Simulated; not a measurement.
# One crystal, many levels of theory: NbS2Cl2 (layers cut from the bulk crystal)

Wanted: a ladder of band gaps for NbS2Cl2 (layers cut from the bulk crystal), cheapest first.

Program: an electronic-structure code. Level of theory: density functionals, hybrids and G0W0, plane waves, PAW. Results are calculated unless marked as measured.

Most raw output is cut from this account.

## Step 1: Set-up

The cell holds 10 atoms: 4 S, 4 Cl and 2 Nb. Its edges and angles: a = 6.356 Å, b = 6.238 Å, c = 31.300 Å, α = 90.0°, β = 90.0°, γ = 119.4°. It derives from NbS2Cl2. Vacuum lies along c.

The structure was relaxed with PBE-D3(BJ). The runs that relaxed it are not among those shown. The Coulomb interaction is cut off across the vacuum.

## Step 2: PBE on the 3×3×1 mesh

Levels along a band path, at the cheap level, show where the edges lie and whether the meshes to come will hold them.

This step: DFT, PBE, plane waves, PAW; PAW set soft_1.

Input file input.yaml:

```yaml
crystal:
  lattice:
    - [6.3563652822, 0.0184307147, 0.0]
    - [-3.0768572646, 5.4266171689, 0.0]
    - [0.0, 0.0, 31.3]
  atoms:
    - { symbol: S, position: [1.0, 0.1511311842, 0.4349992932] }
    - { symbol: Cl, position: [0.4135834069, 0.0202418744, 0.453724526] }
    - { symbol: Cl, position: [0.5864165931, 0.6066584675, 0.453724526] }
    - { symbol: S, position: [1.0, 0.4166964946, 0.4720881732] }
    - { symbol: Nb, position: [0.7406669495, 0.9941661357, 0.5] }
    - { symbol: Nb, position: [0.2593330505, 0.2534991863, 0.5] }
    - { symbol: S, position: [1.0, 0.8309688274, 0.5279118268] }
    - { symbol: Cl, position: [0.4135834069, 0.6410068545, 0.546275474] }
    - { symbol: Cl, position: [0.5864165931, 0.2274234476, 0.546275474] }
    - { symbol: S, position: [1.0, 0.0965341378, 0.5650007068] }
  periodic: [true, true, false]
kpoints:
  mp_grid: { grid: [3, 3, 1] }
  band_path:
    path:
      - [0, 0, 0]
      - [0.5, 0, 0]
      - [0.3333333333333, 0.3333333333333, 0]
      - [0, 0, 0]
    npoints: 10
hamiltonian:
  xc: pbe
  pseudopotentials: { kind: paw, paw: { folder: soft_1 } }
scf:
  occupations: { method: fermi_dirac, width: 0.02 }
  n_extra_bands: 7
output:
  eigenvalues: true
  write_density: true
  write_potential: true
  elf: true
  volumetric_format: npy
```

Launch:

```sh
> dft run input.yaml --threads 4 --pin off --max-ram 17510MiB --backend cpu --events-out ev --progress --plain --runs-dir out
```

Wall time 18 s (4 threads of Arm Neoverse V1, shared host); peak memory 1.7 GiB.

Numbers from this step:

* filled bands: 39
* gap: 1.638 eV
* valence top at: k = (0.400, 0.000, 0.000)
* conduction bottom at: M
* least direct gap: 1.639 eV
* cell height: 31.30 Å
* thickness between outer atoms: 4.069 Å
* ionisation potential (top face): 5.640 eV
* electron affinity (top face): 4.003 eV

The gap is indirect, with the least direct gap 0.002 eV higher.

## Step 3: PBE+SOC on the 3×3×1 mesh

The many-body steps leave out spin-orbit coupling, so its effect is taken from a two-component run, with twice the bands.

This step: DFT, PBE with spin-orbit coupling, plane waves, PAW; PAW set soft_1.

Changes to input.yaml since step 2:

```diff
@@ -21,13 +21,16 @@
     path:
-      - [0, 0, 0]
-      - [0.5, 0, 0]
-      - [0.3333333333333, 0.3333333333333, 0]
-      - [0, 0, 0]
-    npoints: 10
+      - [0.0, 0.0, 0.0]
+      - [0.5, 0.0, 0.0]
+      - [0.3333333333, 0.3333333333, 0.0]
+      - [0.4, 0.0, 0.0]
+    npoints: 1
 hamiltonian:
   xc: pbe
-  pseudopotentials: { kind: paw, paw: { folder: soft_1 } }
+  pseudopotentials: { kind: paw_fr, paw: { folder: soft_1 } }
 scf:
-  occupations: { method: fermi_dirac, width: 0.02 }
-  n_extra_bands: 7
+  occupations: { method: fixed }
+  n_extra_bands: 14
+magnetization:
+  noncollinear: true
+  spin_orbit: true
 output:
```

It took 83 s on 4 threads; peak memory 4.5 GiB; 5.4 min of CPU time.

This step gave:

- gap: 1.635 eV
- valence top at: k = (0.400, 0.000, 0.000)
- conduction bottom at: M
- least direct gap: 1.637 eV
- cell height: 31.30 Å
- thickness between outer atoms: 4.069 Å
- ionisation potential (top face): 5.639 eV
- electron affinity (top face): 4.004 eV

The gap is that of PBE.

## Step 4: HSE06 on the 3×3×1 mesh

HSE06 mixes in a quarter of exact exchange at short range. Exchange couples all pairs of k points, which makes a full band path dear, so levels are read on the mesh and at chosen points.

This step: DFT, HSE06, plane waves, PAW; PAW set soft_1.

Changes to input.yaml since step 3:

```diff
@@ -27,10 +27,7 @@
 hamiltonian:
-  xc: pbe
-  pseudopotentials: { kind: paw_fr, paw: { folder: soft_1 } }
+  xc: hse06
+  pseudopotentials: { kind: paw, paw: { folder: soft_1 } }
 scf:
   occupations: { method: fixed }
-  n_extra_bands: 14
-magnetization:
-  noncollinear: true
-  spin_orbit: true
+  n_extra_bands: 7
 output:
```

Elapsed: 8.2 min, on 4 threads; peak memory 16 GiB.

Numbers from this step:

| Quantity | Value |
| --- | --- |
| gap | 2.665 eV |
| valence top at | M |
| conduction bottom at | M |
| least direct gap | 2.665 eV |
| ionisation potential (top face) | 6.300 eV |
| electron affinity (top face) | 3.634 eV |

The gap stands +1.03 eV against PBE.

## Step 5: G0W0@PBE, 3×3×1 mesh, 868 empty bands, screening to 50 eV, PAW set soft_1 files

G0W0 replaces the xc potential by the self-energy, built once from these orbitals. Only a window of levels is corrected, while the sums run over the empty bands that the input names. This step takes PAW set soft_1 files.

This step: G0W0 on PBE, plane waves, PAW; PAW set soft_1.

Changes to input.yaml since step 4:

```diff
@@ -19,11 +19,4 @@
   mp_grid: { grid: [3, 3, 1] }
-  band_path:
-    path:
-      - [0.0, 0.0, 0.0]
-      - [0.5, 0.0, 0.0]
-      - [0.3333333333, 0.3333333333, 0.0]
-      - [0.4, 0.0, 0.0]
-    npoints: 1
 hamiltonian:
-  xc: hse06
+  xc: pbe
   pseudopotentials: { kind: paw, paw: { folder: soft_1 } }
@@ -31,8 +24,8 @@
   occupations: { method: fixed }
-  n_extra_bands: 7
-output:
-  eigenvalues: true
-  write_density: true
-  write_potential: true
-  elf: true
-  volumetric_format: npy
+  convergence: { dr2_threshold: 1.0e-10 }
+gw:
+  n_empty_bands: 868
+  ecut_chi: 50.0
+  qp_bands: [v3, c3]
+  qp_kpoints: band_edges
+  screening: { model: contour_deformation }
```

Wall time 9.1 min (4 threads); peak memory 13 GiB.

This step gave:

```
bands summed                                 : 907
plane waves in the screening matrix          : 901
G0W0 gap on the mesh                         : 3.334 eV
k of the valence top                         : 0.3333, 0, 0
k of the conduction bottom                   : 0.3333, 0, 0
starting gap on the mesh                     : 1.703 eV
least direct G0W0 gap on the computed points : 3.334 eV
```

The gap on the mesh goes from 1.70 eV to 3.33 eV, a correction of +1.63 eV. Between the two edge states, bare exchange in place of the xc potential would open the gap by 6.53 eV, and correlation takes back 4.90 eV. The start differs from the 1.64 eV found before because this mesh misses an edge.

## Step 6: The ladder

Times are wall times on 4 threads of Arm Neoverse V1, shared host, good to a factor of about two. G0W0 rows are gaps on the mesh, lowered by the amount that the mesh misses the start's edges, a rough step that assumes the same correction there, and left as they are where G0W0 moved an edge. Each GW time includes its own self-consistent start, and the row with a band path holds that path's cost.

| level | mesh | empty bands, cutoff | gap (eV) | least direct gap (eV) | time |
| --- | --- | --- | --- | --- | --- |
| PBE | 3×3×1 | - | 1.64 | 1.64 | 18 s |
| PBE+SOC | 3×3×1 | - | 1.64 | 1.64 | 83 s |
| HSE06 | 3×3×1 | - | 2.67 | 2.67 | 8.2 min |
| G0W0@PBE | 3×3×1 | 868, 50 eV | 3.27 | - | 9.1 min |

## Step 7: Results

| Item | Value |
| --- | --- |
| PBE | 1.64 eV |
| PBE+SOC | 1.64 eV |
| HSE06 | 2.67 eV |
| G0W0@PBE | 3.27 eV (907 bands) |
| how G0W0 is read | gap on the mesh, lowered by the amount that the mesh misses the start's edges, a rough step that assumes the same correction there |
| known limits | not at the basis limit; coarse mesh for a sheet; no spin-orbit coupling |

No functional comes within 0.25 eV of G0W0@PBE. Of the functionals, HSE06 lies nearest G0W0@PBE (−0.60 eV). Spin-orbit coupling changes the PBE gap by −0.002 eV; only rows marked SOC hold it. Bands and cutoff are finite, so the gap is not at the basis limit. The miss can reach some tenths of an eV and take either sign; the mesh is an error of its own. The mesh in the plane is coarse for a sheet; gap and any exciton binding can still move on denser ones.

[Paths, hosts, dates, memory and timing lines, banners, echoed tables and standing remarks are left out of the program output.]

[Logs are printed without paths, hosts, clocks, repeated set-up lines and the standing remarks that a program may print on its own settings, such as how far it seeks lower states.]

[Runs of the session that timed out or met a known fault of the program may be left out.]

[Cells called generated may have been cut or substituted from an entry of the Crystallography Open Database or the Materials Project.]

[Hosts, paths, dates, database ids (printed as entryN), source tags and the programs' standing remarks are cut or masked in the printed files.]
